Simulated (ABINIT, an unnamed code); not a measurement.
**Quasiparticle gap of AlOCl (Pmmn) in ABINIT**

How does a plane-wave GW calculation on AlOCl (Pmmn) run from the first input to the gap?

Program: ABINIT 10.8.3. Level of theory: PBEsol and many-body steps on it, plane waves. Results are calculated unless marked as measured.

## Step 1: Set-up

The structure is orthorhombic, space group Pmmn (No. 59). The conventional cell has a = 3.141 Å, b = 3.619 Å, c = 7.926 Å, α = 90.00°, β = 90.00°, γ = 90.00°. Nearest to Al lie 4 O at 1.86 to 1.98 Å and 2 Cl at 2.29 Å. Cl has 2 Al at 2.29 Å nearest. Nearest to O lie 4 Al at 1.86 to 1.98 Å. Farther neighbours and most contacts between anions are not listed.

The cell and positions are those that the Materials Project relaxed with its own functionals (PBE, PBE+U or r2SCAN), kept fixed.

## Step 2: Ground state

This step: ABINIT 10.8.3; DFT, PBEsol, plane waves, norm-conserving pseudopotentials.

The ground-state density comes first.

run.abi

```
acell 3*1.0 Angstrom
rprim 
  3.141440150000 0.000000000000 0.000000000000
  0.000000000000 3.619023340000 0.000000000000
  0.000000000000 0.000000000000 7.925986600000
ntypat 3
znucl 13 17 8
natom 6
typat 1 1 2 2 3 3
xred 
  0.500000000000 0.000000000000 0.896373420000
  0.000000000000 0.500000000000 0.103626580000
  0.000000000000 0.000000000000 0.685550880000
  0.500000000000 0.500000000000 0.314449120000
  0.500000000000 0.500000000000 0.951388750000
  0.000000000000 0.000000000000 0.048611250000
pp_dirpath "pseudos"
pseudos "Al.upf, Cl.upf, O.upf"
ecut 36
ngkpt 6 6 4
nshiftk 1
shiftk 0 0 0
kptopt 1
chksymbreak 0
nband 23
occopt 1
tolvrs 1e-10
nstep 60
prtwf 0
optforces 0
optstress 0
indata_prefix "in"
outdata_prefix "out"
tmpdata_prefix "tmp"
```

The run is started by

```console
> OMP_NUM_THREADS=1 mpirun -n 4 abinit run.abi > log
```

Numbers of over 12 decimals in the logs are rounded to 6 here.

The log of the run:

```text
.Version 10.8.3 of ABINIT. v10.8.2 released Aug 2026.

 Symmetries : space group Pm m n (# 59); Bravais oP (primitive ortho.)
================================================================================
 Values of the parameters that define the memory need of the present run
     intxc =       0    ionmov =       0      iscf =       7    lmnmax =       6
     lnmax =       6     mgfft =      90  mpssoang =       3    mqgrid =    4046
     natom =       6  nloc_mem =       1    nspden =       1   nspinor =       1
    nsppol =       1      nsym =       8    n1xccc =    2501    ntypat =       3
    occopt =       1   xclevel =       2
-    mband =          23        mffmem =           1         mkmem =          12
       mpw =        6308          nfft =      129600          nkpt =          48
================================================================================
  Rough estimation (10% accuracy) of disk space for files :
================================================================================

--------------------------------------------------------------------------------
------------- Echo of variables that govern the present computation ------------
--------------------------------------------------------------------------------
 -outvars: echo values of preprocessed input variables --------
            acell      1.8897261259E+00  1.8897261259E+00  1.8897261259E+00 Bohr

      chksymbreak           0
             ecut      3.60000000E+01 Hartree
-          fftalg         312

              ixc     -116133
              kpt      0.00000000E+00  0.00000000E+00  0.00000000E+00
                       1.66666667E-01  0.00000000E+00  0.00000000E+00
                       3.33333333E-01  0.00000000E+00  0.00000000E+00
                       5.00000000E-01  0.00000000E+00  0.00000000E+00
                       0.00000000E+00  1.66666667E-01  0.00000000E+00
                       1.66666667E-01  1.66666667E-01  0.00000000E+00
                       3.33333333E-01  1.66666667E-01  0.00000000E+00
                       5.00000000E-01  1.66666667E-01  0.00000000E+00
                       0.00000000E+00  3.33333333E-01  0.00000000E+00
   [... 37 further rows ...]
                       3.33333333E-01  5.00000000E-01  5.00000000E-01
                       5.00000000E-01  5.00000000E-01  5.00000000E-01
         kptrlatt        6    0    0      0    6    0      0    0    4
          kptrlen      3.56187691E+01
P           mkmem          12
            natom           6
            nband          23
            ngfft          36      40      90
             nkpt          48
            nstep          60
             nsym           8
           ntypat           3
              occ      2.000000  2.000000  2.000000  2.000000  2.000000  2.000000
                       2.000000  2.000000  2.000000  2.000000  2.000000  2.000000
                       2.000000  2.000000  2.000000  2.000000  0.000000  0.000000
                       0.000000  0.000000  0.000000  0.000000  0.000000
        optforces           0
        optstress           0
            prtwf           0
            rprim      3.1414401500E+00  0.0000000000E+00  0.0000000000E+00
[...]
spgroup          59

           tolvrs      1.00000000E-10

             xred      5.0000000000E-01  0.0000000000E+00  8.9637342000E-01
[...]
znucl       13.00000   17.00000    8.00000

================================================================================

 chkinp: Checking input parameters for consistency.

================================================================================
== DATASET  1 ==================================================================
-   mpi_nproc: 4, omp_nthreads: 1 (-1 if OMP is not activated)

--- !DatasetInfo
iteration_state: {dtset: 1, }
dimensions: {natom: 6, nkpt: 48, mband: 23, nsppol: 1, nspinor: 1, nspden: 1, mpw: 6308, }
cutoff_energies: {ecut:  36.0, pawecutdg:  -1.0, }
electrons: {nelect:   3.20000000E+01, charge:   0.00000000E+00, occopt:   1.00000000E+00, tsmear:   1.00000000E-02, }

 Real(R)+Recip(G) space primitive vectors, cartesian coordinates (Bohr,Bohr^-1):
 R(1)=  5.9364615  0.0000000  0.0000000  G(1)=  0.1684505  0.0000000  0.0000000
 R(2)=  0.0000000  6.8389630  0.0000000  G(2)=  0.0000000  0.1462210  0.0000000
 R(3)=  0.0000000  0.0000000 14.9779440  G(3)=  0.0000000  0.0000000  0.0667648
 Unit cell volume ucvol=  6.0809315E+02 bohr^3
 Angles (23,13,12)=  9.00000000E+01  9.00000000E+01  9.00000000E+01 degrees

 getcut: wavevector=  0.0000  0.0000  0.0000  ngfft=  36  40  90
         ecut(hartree)=     36.000   => boxcut(ratio)=   2.16548

--- Pseudopotential description ------------------------------------------------
- Al Generated using ONCVPSP code by D. R. Hamann
- 13.00000   3.00000  180301                  znucl, zion, pspdat
12 -116133 2 -1 1876                          pspcod,pspxc,lmax,lloc,mmax
     nproj     2     2     2
  pspatm : epsatm=    0.68509285
         --- l  ekb(1:nproj) -->
[...]
pspatm: atomic psp has been read  and splines computed

- Cl Generated using ONCVPSP code by D. R. Hamann
- 17.00000   7.00000  180301                  znucl, zion, pspdat
12 -116133 2 -1 1028                          pspcod,pspxc,lmax,lloc,mmax
     nproj     2     2     2
  pspatm : epsatm=    8.95520293
         --- l  ekb(1:nproj) -->
[...]
pspatm: atomic psp has been read  and splines computed

- O Generated using ONCVPSP code by D. R. Hamann
-  8.00000   6.00000  180301                  znucl, zion, pspdat
12 -116133 2 -1 936                           pspcod,pspxc,lmax,lloc,mmax
     nproj     2     2     1
  pspatm : epsatm=    6.22910120
         --- l  ekb(1:nproj) -->
[...]
2   -1.335834
 pspatm: atomic psp has been read  and splines computed

   1.01564141E+03                                ecore*ucvol(ha*bohr**3)
--------------------------------------------------------------------------------

_setup2: Arith. and geom. avg. npw (full set) are    6273.021    6272.999

================================================================================

--- !BeginCycle
iteration_state: {dtset: 1, }
solver: {iscf: 7, nstep: 60, nline: 4, wfoptalg: 0, }
tolerances: {tolvrs: 1.00E-10, }

     iter   Etot(hartree)      deltaE(h)  residm     vres2
 ETOT  1  -70.400083308187    -7.040E+01 5.280E-02 1.946E+03
 ETOT  2  -70.464521267071    -6.444E-02 3.814E-02 6.473E+02
 ETOT  3  -70.688033164668    -2.235E-01 1.057E-02 1.902E+02
 ETOT  4  -70.694533782673    -6.501E-03 2.098E-03 4.032E+01
 ETOT  5  -70.695368503945    -8.347E-04 1.717E-03 2.210E+00
 ETOT  6  -70.695414969620    -4.647E-05 9.462E-04 1.181E-01
 ETOT  7  -70.695418355756    -3.386E-06 1.032E-03 3.045E-03
 ETOT  8  -70.695418508562    -1.528E-07 5.093E-04 4.077E-04
 ETOT  9  -70.695418522024    -1.346E-08 7.204E-04 1.642E-05
 ETOT 10  -70.695418522653    -6.295E-10 4.071E-04 1.206E-07
 ETOT 11  -70.695418522673    -1.967E-11 6.140E-04 7.062E-09
 ETOT 12  -70.695418522675    -1.421E-12 3.317E-04 5.571E-10
 ETOT 13  -70.695418522675    -4.121E-13 4.812E-04 2.141E-11

 At SCF step   13       vres2   =  2.14E-11 < tolvrs=  1.00E-10 =>converged.

--- !ResultsGS
iteration_state: {dtset: 1, }
comment   : Summary of ground state results
lattice_vectors:
- [  5.9364615,   0.0000000,   0.0000000, ]
- [  0.0000000,   6.8389630,   0.0000000, ]
- [  0.0000000,   0.0000000,  14.9779440, ]
lattice_lengths: [   5.93646,    6.83896,   14.97794, ]
lattice_angles: [ 90.000,  90.000,  90.000, ] # degrees, (23, 13, 12)
lattice_volume:   6.0809315E+02
convergence: {deltae: -4.121E-13, res2:  2.141E-11, residm:  4.812E-04, diffor:  0.000E+00, }
etotal    :  -7.06954185E+01
entropy   :   0.00000000E+00
fermie    :   8.06201991E-02
cartesian_stress_tensor: null
pressure_GPa: null
xred      :
- [  5.0000E-01,   0.0000E+00,   8.9637E-01, Al]
- [  0.0000E+00,   5.0000E-01,   1.0363E-01, Al]
- [  0.0000E+00,   0.0000E+00,   6.8555E-01, Cl]
- [  5.0000E-01,   5.0000E-01,   3.1445E-01, Cl]
- [  5.0000E-01,   5.0000E-01,   9.5139E-01,  O]
- [  0.0000E+00,   0.0000E+00,   4.8611E-02,  O]
cartesian_forces: null
force_length_stats: {min: null, max: null, mean: null, }

 Integrated electronic density in atomic spheres:
 ------------------------------------------------
 Atom  Sphere_radius  Integrated_density
[...]
================================================================================

 ----iterations are completed or convergence reached----

 Mean square residual over all n,k,spin=   13.437E-07; max=  48.118E-05
 reduced coordinates (array xred) for    6 atoms
[...]
0.000000000000      0.500000000000      0.103626580000
       0.000000000000      0.000000000000      0.685550880000
       0.500000000000      0.500000000000      0.314449120000
       0.500000000000      0.500000000000      0.951388750000
       0.000000000000      0.000000000000      0.048611250000
 rms dE/dt=  0.0000E+00; max dE/dt=  0.0000E+00; dE/dt below (all hartree)
    1       0.000000000000      0.000000000000      0.000000000000
    2       0.000000000000      0.000000000000      0.000000000000
    3       0.000000000000      0.000000000000      0.000000000000
    4       0.000000000000      0.000000000000      0.000000000000
    5       0.000000000000      0.000000000000      0.000000000000
    6       0.000000000000      0.000000000000      0.000000000000

 cartesian coordinates (angstrom) at end:
    1      1.570720     0.000000     7.104644
    2      0.000000     1.809512     0.821343
    3      0.000000     0.000000     5.433667
    4      1.570720     1.809512     2.492320
    5      1.570720     1.809512     7.540694
    6      0.000000     0.000000     0.385292
 length scales=  1.889726125908  1.889726125908  1.889726125908 bohr
              =  1.000000000000  1.000000000000  1.000000000000 angstroms
 prteigrs : about to open file out_EIG
 Fermi (or HOMO) energy (hartree) =   0.08062   Average Vxc (hartree)=  -0.35516
 Eigenvalues (hartree) for nkpt=  48  k points:
 kpt#   1, nband= 23, wtk=  0.00694, kpt=  0.0000  0.0000  0.0000 (reduced coord)
  -0.61729   -0.51677   -0.42788   -0.42698   -0.13816   -0.09971   -0.06507   -0.03646
  -0.00621    0.00676    0.04849    0.05994    0.06520    0.06900    0.06966    0.07207
   0.29192    0.33445    0.36695    0.40153    0.43775    0.44548    0.47694
 prteigrs : prtvol=0 or 1, do not print more k-points.

--- !EnergyTerms
iteration_state     : {dtset: 1, }
comment             : Components of total free energy in Hartree
kinetic             :  3.56834214783017E+01
hartree             :  2.52078271209756E+01
xc                  : -1.95716181682981E+01
Ewald energy        : -4.30362718587916E+01
psp_core            :  1.67020695729258E+00
local_psp           : -7.05068147041529E+01
non_local_psp       : -1.42169348002113E-01
total_energy        : -7.06954185226749E+01
total_energy_eV     : -1.92372033924179E+03
band_energy         : -4.24231559428623E+00

== END DATASET(S) ==============================================================
================================================================================

 -outvars: echo values of variables after computation  --------
           etotal     -7.0695418523E+01
            nband          23
             nkpt          48
          spgroup          59
 [... the other variables as echoed above ...]

 Calculation completed.
```

Wall time 92 s (4 MPI ranks of Arm Neoverse V1, shared host); peak memory 0.49 GiB.

This step gave:

* total energy: -1923.7203 eV
* gap: 5.750 eV
* k of the valence top: 0.5, 0, 0
* k of the conduction bottom: 0, 0, 0
* least direct gap: 5.982 eV

The gap is indirect, with the least direct gap 0.23 eV higher.

(Continued in part 2 of 3.)

[Paths, hosts, dates, memory and timing lines, banners, echoed tables and standing remarks are left out of the program output.]

[Logs are printed without paths, hosts, clocks, repeated set-up lines and the standing remarks that a program may print on its own settings, such as how far it seeks lower states.]

[Runs of the session that timed out or met a known fault of the program may be left out.]

[Hosts, paths, dates, database ids (printed as entryN), source tags and the programs' standing remarks are cut or masked in the printed files.]

[G0W0 gaps are taken among the corrected bands and points alone; a level outside them can change the order at an edge.]

[Where the unnamed code stands beside ABINIT at settings called matched, ABINIT's density can come from a denser mesh and the files from another edition; pairs whose starting gaps differed by over 0.03 eV were left out, so agreement reads better than it is.]
